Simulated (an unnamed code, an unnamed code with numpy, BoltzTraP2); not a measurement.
## NaCuO2: Seebeck coefficient, 300 K against p-type doping, fitted and tested on a withheld row

System: NaCuO2, 1 Na, 1 Cu and 2 O in the cell, space group C2/m. Cell as run: a = 3.520, b = 3.520, c = 6.215 Å, angles 120.2, 120.2, 45.7°, 4 atoms. From the study “Carriers in NaCuO2”.

Method: DFT PBEsol, scalar-relativistic, plane waves, PAW (unnamed code). Settings shared by all rows: cutoff 420 eV. A second conduction valley lies only 0.010 eV higher, about kT at 300 K or less and within the error of the functional, so it shares the electrons and the place of the minimum is not settled. Semilocal functionals usually give gaps that are too small, and light masses that are too light along with them.

Boltzmann transport in rigid bands with a constant relaxation time, without phonon drag. Mean of the diagonal.

The table, with one value held back:

```tsv
p-type doping (cm⁻³)	Seebeck coefficient, 300 K (μV/K)
1.000e17	443.8
1.000e18	758.7
3.000e18	675.5
1.000e19	?
3.000e19	479.3
1.000e20	377.4
3.000e20	287.1
1.000e21	193.1
```

What Seebeck coefficient, 300 K should the row at p-type doping = 1.000e19 cm⁻³ hold? Fit a suitable law to the other rows.

**Law.** For a non-degenerate semiconductor the Seebeck coefficient moves by (k/e) ln 10 = 198 μV/K for each decade of carriers, a straight line in log10 n. Only rows with |S| over 200 μV/K (a picked bound, near the onset of degeneracy) and past any maximum of |S| are used. In symbols, S = c0 + c1 log10 n, with Seebeck coefficient, 300 K in μV/K.

**Fit.** Least squares on 4 rows: the means are 19.6077 for log10 n and 454.825 for the value; the sums about the means are Sxx = 2.20515 and Sxy = -428.893. So c1 = Sxy/Sxx = -194.496 and c0 = 454.825 − c1 × 19.6077 = 4268.46.

```tsv
p-type doping (cm⁻³)	log10 n	computed	fit	computed − fit
3.000e18	18.477	675.5	674.76	0.74
3.000e19	19.477	479.3	480.26	-0.96
1.000e20	20	377.4	378.54	-1.14
3.000e20	20.477	287.1	285.77	1.33
```

The slope is -194 μV/K a decade, 98 % of the non-degenerate 198.

**Prediction.** At p-type doping = 1.000e19 cm⁻³, log10 n = 19, so the law predicts 573.04 μV/K. The computed value is 573.3 μV/K, 0.26 above the prediction (under 0.1 % of it). The row lies between fitted rows, so this is an interpolation. The miss is smaller than the rms residual of the fit, 1.07.

Measured cost of this study's runs, whether or not they are used above (unnamed code, PBEsol, NaCuO2, 4 atoms, cutoff 420 eV), all on 2 threads of Intel Xeon Platinum 8259CL at 2.50GHz (Skylake/Cascade Lake), shared host:

| run | k-mesh | dense mesh | runs | wall time |
| --- | --- | --- | --- | --- |
| SCF | 8×8×4 | – | 1 | 2.4 s |
| cell relaxation | 14×14×8 | – | 2 | 2.1 to 2.7 min each |
| SCF, dense-mesh levels and bands, from a saved state | 14×14×8 | 14×14×6 | 1 | 17 s |
| SCF and states at listed k-points, from a saved state | 14×14×8 | – | 3 | 10 to 18 s each |

[Launcher and loader lines and one remark on files are left out of these logs.]

[Logs are printed without paths, hosts, clocks, repeated set-up lines and the standing remarks that a program may print on its own settings, such as how far it seeks lower states.]

[Hosts, paths, dates, database ids (printed as entryN), source tags and the programs' standing remarks are cut or masked in the printed files.]
